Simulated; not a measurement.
# The substitutional impurity Cu_Ga in GaN (F-43m) at charge 0, part 2 of 2

Wanted: the geometry of Cu_Ga at charge 0 in GaN (F-43m), and the states that it brings. We take a cell of 54 host atoms with 1 Ga taken out and 1 Cu put in.

Plane-wave PAW DFT, r2SCAN; relaxation and single points of a defect supercell.

So far: The starting structure; Geometry, r2SCAN.

## (2) Geometry, r2SCAN (continued)

Level of this step: plane-wave PAW DFT, r2SCAN; relaxation of all atoms of a defect supercell; PAW set soft_1.

The steps of the relaxation:

| step | energy less that of the first step (eV) | largest force component (eV/Å) |
| --- | --- | --- |
| 1 | 0.0000 | 1.6659 |
| 2 | -0.9100 | 0.8907 |
| 3 | -1.2331 | 0.0959 |
| 4 | -1.2359 | 0.0383 |
| 5 | -1.2363 | 0.0146 |

The atoms that moved most (Å, from the sites as typed, ahead of the random displacement, the mean shift of all atoms taken out):

| atom | dx | dy | dz | length |
| --- | --- | --- | --- | --- |
| N36 | 0.031 | 0.023 | 0.023 | 0.045 |
| N34 | -0.029 | -0.022 | 0.011 | 0.038 |
| N30 | -0.029 | 0.010 | -0.023 | 0.038 |
| N18 | 0.017 | -0.020 | -0.021 | 0.034 |
| Ga21 | 0.005 | 0.010 | -0.008 | 0.014 |
| Ga25 | 0.005 | -0.008 | 0.010 | 0.014 |
| Ga53 | 0.007 | -0.008 | -0.008 | 0.014 |
| Ga5 | -0.004 | 0.009 | 0.008 | 0.013 |

The largest force component ends at 0.0146 eV/Å, within the tolerance of 0.02 eV/Å. The energy fell by 1.24 eV, counted from the randomly displaced start.

Neighbours of Cu35 at the end:

| atom | distance (Å) |
| --- | --- |
| N34 | 1.982 |
| N30 | 1.983 |
| N18 | 1.983 |
| N36 | 1.993 |
| Ga21 | 3.167 |
| Ga25 | 3.168 |
| Ga53 | 3.169 |
| Ga47 | 3.171 |
| Ga51 | 3.171 |
| Ga5 | 3.173 |
| Ga13 | 3.174 |
| Ga31 | 3.175 |
| Ga23 | 3.175 |
| Ga17 | 3.176 |
| Ga33 | 3.179 |
| Ga29 | 3.180 |

## (3) Levels and charges at this geometry

This run also reports how far each state near the gap is spread.

Input file q0.point/input.yaml:

```yaml
crystal:
  checkpoint: "../q0.relax_smeared.run"
  host: checkpoint
basis:
  ecutwfc: 500
  xc_grid: 2
hamiltonian:
  xc: r2scan
  pseudopotentials: { kind: paw, paw: { folder: soft_1 } }
kpoints:
  mp_grid: { grid: [2, 2, 2], shift: [0.5, 0.5, 0.5] }
scf:
  occupations: { method: fermi_dirac, width: 0.01 }
  max_iter: 60
output:
  forces: true
  eigenvalues: true
  charged_corrections:
    epsilon: 6.0
    static_epsilon: 10.56
    defect_position: [0.333333, 0.666667, 0.666667]
  eigenstates: { localisation: true }
  populations: true
  band_densities: [{ bands: [v1, v1] }, { bands: [c1, c1] }]
  write_density: true
  write_potential: true
  volumetric_format: npy
  elf: true
checkpoint:
  read: "../q0.relax_smeared.run"
  write: "../q0.point.run"
  compress: false
  write_wavefunctions: false
  write_every: 100000
```

Run with:

```console
> dft run input.yaml --threads 4 --pin off --max-ram 15073MiB --backend cpu --events-out ev --progress --plain --runs-dir out
```

Numbers of over 12 decimals in the logs are rounded to 6 here.

Output:

```text
[...]
crystal.checkpoint: the structure is that of <dir>, a `relax` run, at its step 5: its result, under r2scan at a charge of 0 e; 54 atoms read, 0 with a starting moment; crystal.structure_sha256 for this input is
[...]
Crystal: 54 atoms, lattice volume = 614.353 Å³
Basis set: ecut = 500 eV, 15593 PW (Γ), exchange–correlation on 144×144×144 points (8 copies of the dense FFT grid, shifted against one another)
Bands: 300, of which v1, the nominal top of the filled ones, is band 246 counted from 1 (245 counted from 0)
Symmetry: 1 space group operations
[...]
k-points: 4 of 8 (time reversal used)
[...]
Stability of the state it starts from, as read at its close in the unpolarized treatment: not read negative (Ritz values of 1 − χ₀K, real part plus size of imaginary part, from 1.2 to 1.3, by its mixing steps under no symmetry)
[...]
SCF iter   1: F=—  HF=-115598.625870 eV  |F-HF|=—  |Δ(HF+E_count)|=         —  Δρ=1.27e-6  dr2=8.59e-9  dr2_τ=8.17e-10  ethr=5.52e-12  ⟨swp⟩=3.0  Hψ=2953  notcnv=0
[...]
SCF iter   2: F=-115598.625870 eV  HF=-115598.625870 eV  |F-HF|=4.06e-8  |Δ(HF+E_count)|=   2.37e-9  Δρ=2.76e-6  dr2=4.48e-8  dr2_τ=2.42e-9  ethr=1.75e-12  ⟨swp⟩=6.0  Hψ=6148  notcnv=0
SCF 1 converged in 2 iterations: F = -115598.625870 eV  dr2 = 4.48e-8
[...]
SCF converged after 2 iterations
Free energy (F): -115598.625870 eV
[...]
Internal energy: -115598.608004 eV  (E = F + TS)
E sigma→0 (E₀):  -115598.616937 eV
Entropy (-TS):   -0.017866 eV (-0.331 meV/atom)
Fermi energy:    9.866523 eV
[...]
--- Forces (eV/Å), atoms counted from 1 ---
  atom   1  Ga    -0.00038170     0.00163601     0.00069233
  atom   2  N      0.00018647     0.00020509    -0.00070310
  [... 10 atoms left out ...]
  atom  13  Ga    -0.00040850     0.00048045     0.00078488
  [... 4 atoms left out ...]
  atom  18  N     -0.00672399    -0.01197374    -0.00719981
  [... 2 atoms left out ...]
  atom  21  Ga    -0.00144801    -0.00230839     0.00059277
  [... 3 atoms left out ...]
  atom  25  Ga     0.00063271     0.00106296     0.00091610
  [... 4 atoms left out ...]
  atom  30  N      0.00178169    -0.00027899    -0.00387245
  [... 3 atoms left out ...]
  atom  34  N      0.00326627    -0.00430037    -0.00013093
  atom  35  Cu     0.00427439     0.00979575     0.00400798
  atom  36  N     -0.01467865    -0.00271730    -0.00191805
  [... 10 atoms left out ...]
  atom  47  Ga     0.00098759    -0.00137335     0.00168944
  [... 5 atoms left out ...]
  atom  53  Ga    -0.00228624     0.00659236     0.00729383
  [... 1 atom left out ...]
  max |Σ_I F_I| component: 2.80e-3 eV/Å
--- Band table (eV) ---
[...]
[... further k-points left out ...]
--- Löwdin populations: 54 sites ---
  site symbol       q [e]
     0     Ga     12.1631
     1      N      5.8052
  [... 10 atoms left out ...]
    12     Ga     12.1815
  [... 4 atoms left out ...]
    17      N      5.8212
  [... 2 atoms left out ...]
    20     Ga     12.1824
  [... 3 atoms left out ...]
    24     Ga     12.1824
  [... 4 atoms left out ...]
    29      N      5.8230
  [... 3 atoms left out ...]
    33      N      5.8230
    34     Cu     17.8164
    35      N      5.8766
  [... 10 atoms left out ...]
    46     Ga     12.1820
  [... 5 atoms left out ...]
    52     Ga     12.1818
  [... 1 atom left out ...]
  spilling = 0.001857 (of n_electrons = 492.000000)
--- Band densities, each state counted as filled ---
  window                                       electrons  max residual (eV)  cut levels
  bands: [v1, v1]                               2.000000             4.3e-6           0
  bands: [c1, c1]                               2.000000             4.7e-6           0
```

The job ended after 59 s (4 threads of Arm Neoverse V2, shared host; peak memory 4.3 GiB).

From eigenstates.tsv, first k-point; energies on the run's zero. The participation number counts the atoms that a state is spread over, of 54; bands count from 0.

```csv
spin,band,energy (eV),occupation,participation,largest share on,share
both,239,8.654,2.00,27.5,Cu35,0.10
both,240,8.876,2.00,26.1,Cu35,0.09
both,241,8.879,2.00,25.5,Cu35,0.09
both,242,9.182,2.00,28.8,N38,0.05
both,243,9.183,2.00,28.8,N38,0.05
both,244,9.728,2.00,4.4,Cu35,0.39
both,245,9.958,0.00,6.2,Cu35,0.31
both,246,9.963,0.00,6.2,Cu35,0.31
both,247,12.309,0.00,53.1,N10,0.02
both,248,14.072,0.00,53.0,Ga37,0.02
both,249,14.149,0.00,50.0,Ga15,0.03
```

Valence electrons by atom (Löwdin), nearest atoms first, with the excess over far atoms of the same element, which can also hold differences between inequivalent host sites (the log counts sites from 0):

| atom | distance from the centre (Å) | electrons | excess |
| --- | --- | --- | --- |
| Cu35 | 0.00 | 17.816 | - |
| N30 | 1.98 | 5.823 | 0.022 |
| N18 | 1.98 | 5.821 | 0.020 |
| N34 | 1.98 | 5.823 | 0.022 |
| N36 | 2.00 | 5.877 | 0.076 |
| Ga25 | 3.17 | 12.182 | 0.019 |
| Ga21 | 3.17 | 12.182 | 0.019 |
| Ga47 | 3.17 | 12.182 | 0.018 |

ELF in the ac plane at fractional y = 0.667, through the centre, with atoms of Ga and Cu within 0.45 Å of it. It is the smooth field of the valence electrons, not physical close to the nuclei.

Ten even steps from '0' (0.02) to '9' (0.79), each cell a mean:
```
001233220001223220001233220
112210012112210112112210112
444320012344320012344320012
789852112689863113689862113
699984111589996212699995212
379995111159997322379997322
126995113214897310126997310
102564116821365310102576310
001222112631122220001233220
112210111111110112112210112
344320011222210012344320012
789862112577752113789862113
699995212699995212699995212
379997322379997322379997322
126997310137997310026997310
102576310102576310102576310
001233220001233220001233220
112210112112211112112210112
344320012344320012344320012
789862113789862113689862113
699996212699996212699996212
379997322379997322379997322
026997310126997310126997310
102576310102576310102576310
```
Columns run along a (9.5 Å), rows up along c (9.5 Å). Atoms in or near the plane, at fractional coordinates: Ga at (0.00, 0.00), Ga at (0.00, 0.33), Ga at (0.00, 0.67), Ga at (0.33, 0.00), Ga at (0.33, 0.33), Cu at (0.33, 0.67), Ga at (0.67, 0.00), Ga at (0.67, 0.33), Ga at (0.66, 0.67).

Electrostatic potential energy in the ac plane at fractional y = 0.667, through the centre, with atoms of Ga and Cu within 0.45 Å of it. With pseudopotentials it is smooth inside the atoms' cores, unlike the true potential.

Values in eV, 13 rows by 16 columns, each cell a mean:
```
33  9  8 11  6 29 20  4 12  6 20 29  3 11  9 11
 6  5 10 13 12  8  5  8 12 12  9  5  6 11 12 10
 9  2  7 11  6 10  8  3 10  6  7  9  1  9  7  6
18  5  8  6 -5 -5  3  9  8  9 30 10  6  8  3 27
44  9 10 11 -2 -5 -5  7 12  6 35 36  4 11  6 23
 7  3  9 12 11  3  0  8 13 11  6  7  4 11 12  7
10  5  9 11  9 11  8  8 11  9 10  9  4 11 10  9
 8  4  4  5 10 12  5  2  7  5 15  6  3  7  3 14
44  7 10  7 19 48 18  8 10  7 45 33  5 11  5 34
17  5  8 12  7 14 11  5 12  9  9 15  2 11 11  6
 9  6 10 12 11 10  7  9 12 11 11  8  7 11 11 11
 6  2  4  7  4  6  6  0  8  3  6  7  0  7  4  5
33  5 10  6 22 40 10  8  9  9 43 21  6 10  4 35
```
Columns run along a (9.5 Å; values clipped at the 3rd and 97th percentile), rows up along c (9.5 Å). Atoms in or near the plane, at fractional coordinates: Ga at (0.00, 0.00), Ga at (0.00, 0.33), Ga at (0.00, 0.67), Ga at (0.33, 0.00), Ga at (0.33, 0.33), Cu at (0.33, 0.67), Ga at (0.67, 0.00), Ga at (0.67, 0.33), Ga at (0.66, 0.67).

Valence density in the ac plane at fractional y = 0.667, through the centre, with atoms of Ga and Cu within 0.45 Å of it. It is the smooth field of the valence electrons, not physical close to the nuclei.

Values in e/Å³, 13 rows by 16 columns, each cell a mean:
```
12  1  0  0  1 11  4  0  0  0  6  8  1  0  0  2
 0  1  0  0  0  0  1  0  0  0  0  1  0  0  0  0
 0  1  1  0  0  0  1  1  0  0  0  1  1  1  0  0
 6  1  1  1  6 14  1  1  1  1 10  2  1  1  1  7
21  1  0  0  4 35  8  0  0  1 17 11  0  0  0  7
 1  1  0  0  0  1  1  0  0  0  0  1  0  0  0  0
 0  1  1  0  0  0  1  1  0  0  0  1  1  0  0  0
 1  1  1  1  2  2  1  1  1  1  3  1  1  1  1  3
22  1  0  0  4 27  4  0  0  1 22 11  0  0  0 12
 4  1  0  0  0  3  2  0  0  0  1  3  0  0  0  1
 0  1  0  0  0  0  1  1  0  0  0  1  1  0  0  0
 1  1  1  0  1  1  1  1  1  0  1  1  1  1  0  1
15  1  1  0  4 21  2  1  0  1 20  7  1  0  1 11
```
Columns run along a (9.5 Å), rows up along c (9.5 Å). Atoms in or near the plane, at fractional coordinates: Ga at (0.00, 0.00), Ga at (0.00, 0.33), Ga at (0.00, 0.67), Ga at (0.33, 0.00), Ga at (0.33, 0.33), Cu at (0.33, 0.67), Ga at (0.67, 0.00), Ga at (0.67, 0.33), Ga at (0.66, 0.67).

## (4) Outcome

```yaml
charge: 0
total_moment: none, the run has no spin polarisation
energy_over_the_lowest_state_of_this_charge_uncorrected: 0.33 eV
energy_gained_in_the_first_finished_relaxation_of_this_state_as_set_up: 1.24 eV, from the randomly displaced start
largest_displacement_from_the_ideal_sites: 0.04 Å
neighbours_of_cu35: N 1.98, N 1.98, N 1.98, N 1.99, Ga 3.17, Ga 3.17, Ga 3.17, Ga 3.17, Ga 3.17, Ga 3.17, Ga 3.17, Ga 3.17, Ga 3.17, Ga 3.18 Å
move_of_cu35_off_its_site: 0.00 Å
states_at_the_filling_edge: filled in part
```

At charge 0 the cell relaxes by 1.24 eV from its start (a figure that depends in part on that start) in its first finished relaxation; after the last one (r2SCAN) atoms stand up to 0.04 Å from the ideal sites. place-levels (r2SCAN) holds charge 0 at 2 μB (lowest) and 0 μB (0.33 eV over the lowest), and puts (+1/0) at 0.05 eV and (0/−1) at 1.04 eV above the valence top, with a gap of 2.17 eV. Another run of this charge, with another spin or start, lies 0.33 eV lower under r2SCAN at a 2×2×2 shifted mesh, so this is not the ground state. The energy fell by 1.236 eV from the randomly displaced start; against the sites as typed, N36 ends farthest off, by 0.04 Å, once the mean shift is taken out. Under r2SCAN at a 2×2×2 shifted mesh, some levels at the filling edge are filled in part, under a smearing of 0.01 eV. Fixed occupations did not converge here, and a width of 0.01 eV did. What this leaves open: r2SCAN makes the gap too small and tends to spread out bound carriers.

[Logs are printed without paths, hosts, clocks, repeated set-up lines and the standing remarks that a program may print on its own settings, such as how far it seeks lower states.]

[Hosts, paths, dates, database ids (printed as entryN), source tags and the programs' standing remarks are cut or masked in the printed files.]

[A defect's name tells the site on which it was built; relaxed atoms can leave that site.]

[For some hosts the program warned that the k-mesh of the response run may be too coarse for force constants and the static dielectric constant; such warnings are not shown here.]
